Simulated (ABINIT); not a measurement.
# A GW chain in ABINIT: TlBr (Pm-3m)

Wanted: ground state, empty states, screening and self-energy for TlBr (Pm-3m).

Method: PBE and many-body steps on it, plane waves, in ABINIT 10.8.3.

## Step 1: The structure

The structure is cubic, space group Pm-3m (No. 221). The conventional cell has a = 3.980 Å, b = 3.980 Å, c = 3.980 Å, α = 90.00°, β = 90.00°, γ = 90.00°. Nearest to Tl lie 8 Br at 3.45 Å. Nearest to Br lie 8 Tl at 3.45 Å. Farther neighbours and most contacts between anions are not listed.

The cell and positions come from the Crystallography Open Database and are kept as given unless a step says otherwise. Spin-orbit coupling is left out unless a step names it.

## Step 2: Ground state

This step: ABINIT 10.8.3; DFT, PBE, plane waves, norm-conserving pseudopotentials.

The ground-state density comes first.

Contents of run.abi:

```
acell 3*1.0 Angstrom
rprim 
  3.980000000000 0.000000000000 0.000000000000
  0.000000000000 3.980000000000 0.000000000000
  0.000000000000 0.000000000000 3.980000000000
ntypat 2
znucl 81 35
natom 2
typat 1 2
xred 
  0.000000000000 0.000000000000 0.000000000000
  0.500000000000 0.500000000000 0.500000000000
pp_dirpath "pseudos"
pseudos "Tl.upf, Br.upf"
ecut 34
ngkpt 6 6 6
nshiftk 1
shiftk 0 0 0
kptopt 1
chksymbreak 0
nband 24
occopt 1
tolvrs 1e-10
nstep 60
prtwf 0
optforces 0
optstress 0
indata_prefix "in"
outdata_prefix "out"
tmpdata_prefix "tmp"
```

Run with:

```
$ OMP_NUM_THREADS=1 mpirun -n 8 abinit run.abi > log
```

Numbers of over 12 decimals in the logs are rounded to 6 here.

Output:

```text
.Version 10.8.3 of ABINIT. v10.8.2 released Aug 2026.

 Symmetries : space group Pm -3 m (#221); Bravais cP (primitive cubic)
================================================================================
 Values of the parameters that define the memory need of the present run
     intxc =       0    ionmov =       0      iscf =       7    lmnmax =       7
     lnmax =       7     mgfft =      40  mpssoang =       4    mqgrid =    3001
     natom =       2  nloc_mem =       1    nspden =       1   nspinor =       1
    nsppol =       1      nsym =      48    n1xccc =    2501    ntypat =       2
    occopt =       1   xclevel =       2
-    mband =          24        mffmem =           1         mkmem =           3
       mpw =        4052          nfft =       64000          nkpt =          20
================================================================================
  Rough estimation (10% accuracy) of disk space for files :
================================================================================

--------------------------------------------------------------------------------
------------- Echo of variables that govern the present computation ------------
--------------------------------------------------------------------------------
 -outvars: echo values of preprocessed input variables --------
            acell      1.8897261259E+00  1.8897261259E+00  1.8897261259E+00 Bohr

      chksymbreak           0
             ecut      3.40000000E+01 Hartree
-          fftalg         312

              ixc     -101130
              kpt      0.00000000E+00  0.00000000E+00  0.00000000E+00
                       1.66666667E-01  0.00000000E+00  0.00000000E+00
                       3.33333333E-01  0.00000000E+00  0.00000000E+00
                       5.00000000E-01  0.00000000E+00  0.00000000E+00
                       1.66666667E-01  1.66666667E-01  0.00000000E+00
                       3.33333333E-01  1.66666667E-01  0.00000000E+00
                       5.00000000E-01  1.66666667E-01  0.00000000E+00
                       3.33333333E-01  3.33333333E-01  0.00000000E+00
                       5.00000000E-01  3.33333333E-01  0.00000000E+00
   [... 9 further rows ...]
                       5.00000000E-01  5.00000000E-01  3.33333333E-01
                       5.00000000E-01  5.00000000E-01  5.00000000E-01
         kptrlatt        6    0    0      0    6    0      0    0    6
          kptrlen      4.51266599E+01
P           mkmem           3
            natom           2
            nband          24
            ngfft          40      40      40
             nkpt          20
            nstep          60
             nsym          48
           ntypat           2
              occ      2.000000  2.000000  2.000000  2.000000  2.000000  2.000000
                       2.000000  2.000000  2.000000  2.000000  2.000000  2.000000
                       2.000000  2.000000  2.000000  2.000000  2.000000  2.000000
                       2.000000  0.000000  0.000000  0.000000  0.000000  0.000000
        optforces           0
        optstress           0
            prtwf           0
            rprim      3.9800000000E+00  0.0000000000E+00  0.0000000000E+00
[...]
spgroup         221

           tolvrs      1.00000000E-10

             xred      0.0000000000E+00  0.0000000000E+00  0.0000000000E+00
[...]
znucl       81.00000   35.00000

================================================================================

 chkinp: Checking input parameters for consistency.

================================================================================
== DATASET  1 ==================================================================
-   mpi_nproc: 8, omp_nthreads: 1 (-1 if OMP is not activated)

--- !DatasetInfo
iteration_state: {dtset: 1, }
dimensions: {natom: 2, nkpt: 20, mband: 24, nsppol: 1, nspinor: 1, nspden: 1, mpw: 4052, }
cutoff_energies: {ecut:  34.0, pawecutdg:  -1.0, }
electrons: {nelect:   3.80000000E+01, charge:   0.00000000E+00, occopt:   1.00000000E+00, tsmear:   1.00000000E-02, }

 Real(R)+Recip(G) space primitive vectors, cartesian coordinates (Bohr,Bohr^-1):
 R(1)=  7.5211100  0.0000000  0.0000000  G(1)=  0.1329591  0.0000000  0.0000000
 R(2)=  0.0000000  7.5211100  0.0000000  G(2)=  0.0000000  0.1329591  0.0000000
 R(3)=  0.0000000  0.0000000  7.5211100  G(3)=  0.0000000  0.0000000  0.1329591
 Unit cell volume ucvol=  4.2544735E+02 bohr^3
 Angles (23,13,12)=  9.00000000E+01  9.00000000E+01  9.00000000E+01 degrees

 getcut: wavevector=  0.0000  0.0000  0.0000  ngfft=  40  40  40
         ecut(hartree)=     34.000   => boxcut(ratio)=   2.02616

--- Pseudopotential description ------------------------------------------------
- Tl Generated using ONCVPSP code by D. R. Hamann
- 81.00000  21.00000  220201                  znucl, zion, pspdat
12 -101130 3 -1 2026                          pspcod,pspxc,lmax,lloc,mmax
     nproj     2     2     2     1
  pspatm : epsatm=   25.91746799
         --- l  ekb(1:nproj) -->
[...]
3    7.670230
 pspatm: atomic psp has been read  and splines computed

- Br Generated using ONCVPSP code by D. R. Hamann
- 35.00000  17.00000  171031                  znucl, zion, pspdat
12 -101130 2 -1 1098                          pspcod,pspxc,lmax,lloc,mmax
     nproj     2     2     2     0
  pspatm : epsatm=   32.00824270
         --- l  ekb(1:nproj) -->
[...]
2   -9.090900   -4.055053
 pspatm: atomic psp has been read  and splines computed

   2.20117701E+03                                ecore*ucvol(ha*bohr**3)
--------------------------------------------------------------------------------

_setup2: Arith. and geom. avg. npw (full set) are    4029.292    4029.272

================================================================================

--- !BeginCycle
iteration_state: {dtset: 1, }
solver: {iscf: 7, nstep: 60, nline: 4, wfoptalg: 0, }
tolerances: {tolvrs: 1.00E-10, }

     iter   Etot(hartree)      deltaE(h)  residm     vres2
 ETOT  1  -326.29565021150    -3.263E+02 2.630E-01 9.633E+01
 ETOT  2  -326.49110814108    -1.955E-01 1.140E-02 8.344E+00
 ETOT  3  -326.49341046282    -2.302E-03 1.004E-03 2.155E-01
 ETOT  4  -326.49345603919    -4.558E-05 1.602E-03 8.047E-02
 ETOT  5  -326.49346659537    -1.056E-05 3.218E-04 1.979E-03
 ETOT  6  -326.49346737207    -7.767E-07 5.520E-04 8.226E-05
 ETOT  7  -326.49346738454    -1.247E-08 1.319E-04 8.915E-07
 ETOT  8  -326.49346738471    -1.643E-10 4.111E-04 1.951E-08
 ETOT  9  -326.49346738471    -3.638E-12 1.088E-04 9.113E-10
 ETOT 10  -326.49346738471     2.444E-12 2.340E-04 1.681E-11

 At SCF step   10       vres2   =  1.68E-11 < tolvrs=  1.00E-10 =>converged.

--- !ResultsGS
iteration_state: {dtset: 1, }
comment   : Summary of ground state results
lattice_vectors:
- [  7.5211100,   0.0000000,   0.0000000, ]
- [  0.0000000,   7.5211100,   0.0000000, ]
- [  0.0000000,   0.0000000,   7.5211100, ]
lattice_lengths: [   7.52111,    7.52111,    7.52111, ]
lattice_angles: [ 90.000,  90.000,  90.000, ] # degrees, (23, 13, 12)
lattice_volume:   4.2544735E+02
convergence: {deltae:  2.444E-12, res2:  1.681E-11, residm:  2.340E-04, diffor:  0.000E+00, }
etotal    :  -3.26493467E+02
entropy   :   0.00000000E+00
fermie    :   1.40602578E-01
cartesian_stress_tensor: null
pressure_GPa: null
xred      :
- [  0.0000E+00,   0.0000E+00,   0.0000E+00, Tl]
- [  5.0000E-01,   5.0000E-01,   5.0000E-01, Br]
cartesian_forces: null
force_length_stats: {min: null, max: null, mean: null, }

 Integrated electronic density in atomic spheres:
 ------------------------------------------------
 Atom  Sphere_radius  Integrated_density
    1        2.00000         17.33463539
    2        2.00000         14.19170026
================================================================================

 ----iterations are completed or convergence reached----

 Mean square residual over all n,k,spin=   87.046E-08; max=  23.395E-05
 reduced coordinates (array xred) for    2 atoms
       0.000000000000      0.000000000000      0.000000000000
       0.500000000000      0.500000000000      0.500000000000
 rms dE/dt=  0.0000E+00; max dE/dt=  0.0000E+00; dE/dt below (all hartree)
    1       0.000000000000      0.000000000000      0.000000000000
    2       0.000000000000      0.000000000000      0.000000000000

 cartesian coordinates (angstrom) at end:
    1      0.000000     0.000000     0.000000
    2      1.990000     1.990000     1.990000
 length scales=  1.889726125908  1.889726125908  1.889726125908 bohr
              =  1.000000000000  1.000000000000  1.000000000000 angstroms
 prteigrs : about to open file out_EIG
 Fermi (or HOMO) energy (hartree) =   0.14060   Average Vxc (hartree)=  -0.34822
 Eigenvalues (hartree) for nkpt=  20  k points:
 kpt#   1, nband= 24, wtk=  0.00463, kpt=  0.0000  0.0000  0.0000 (reduced coord)
  -4.46988   -2.45276   -2.45276   -2.45276   -2.04517   -2.04517   -2.04517   -2.04516
  -2.04516   -0.36422   -0.23094   -0.23094   -0.22448   -0.22448   -0.22448   -0.03016
   0.09279    0.09279    0.09279    0.39857    0.39857    0.40627    0.40627    0.40627
 prteigrs : prtvol=0 or 1, do not print more k-points.

--- !EnergyTerms
iteration_state     : {dtset: 1, }
comment             : Components of total free energy in Hartree
kinetic             :  1.32442376936394E+02
hartree             :  9.21343225457668E+01
xc                  : -5.66693693132428E+01
Ewald energy        : -1.75759259554774E+02
psp_core            :  5.17379419602164E+00
local_psp           : -2.81665086809098E+02
non_local_psp       : -4.21502453857751E+01
total_energy        : -3.26493467384707E+02
total_energy_eV     : -8.88433984779487E+03
band_energy         : -4.66096688406452E+01

== END DATASET(S) ==============================================================
================================================================================

 -outvars: echo values of variables after computation  --------
           etotal     -3.2649346738E+02
            nband          24
             nkpt          20
          spgroup         221
 [... the other variables as echoed above ...]

 Calculation completed.
```

The job ended after 11 s (8 MPI ranks of Intel Xeon Platinum 8488C (Sapphire Rapids), shared host; peak memory 0.64 GiB; 88 s of CPU time).

This step gave:

```yaml
total_energy: -8884.3398 eV
gap: 1.863 eV
k_of_the_valence_top: 0.5, 0, 0
k_of_the_conduction_bottom: 0.5, 0, 0
least_direct_gap: 1.863 eV
```

The gap is direct, at (0.500, 0.000, 0.000).

(Continued in part 2 of 3.)

[Paths, hosts, dates, memory and timing lines, banners, echoed tables and standing remarks are left out of the program output.]

[Logs are printed without paths, hosts, clocks, repeated set-up lines and the standing remarks that a program may print on its own settings, such as how far it seeks lower states.]

[Runs of the session that timed out or met a known fault of the program may be left out.]

[Hosts, paths, dates, database ids (printed as entryN), source tags and the programs' standing remarks are cut or masked in the printed files.]

[G0W0 gaps are taken among the corrected bands and points alone; a level outside them can change the order at an edge.]

[Where the unnamed code stands beside ABINIT at settings called matched, ABINIT's density can come from a denser mesh and the files from another edition; pairs whose starting gaps differed by over 0.03 eV were left out, so agreement reads better than it is.]
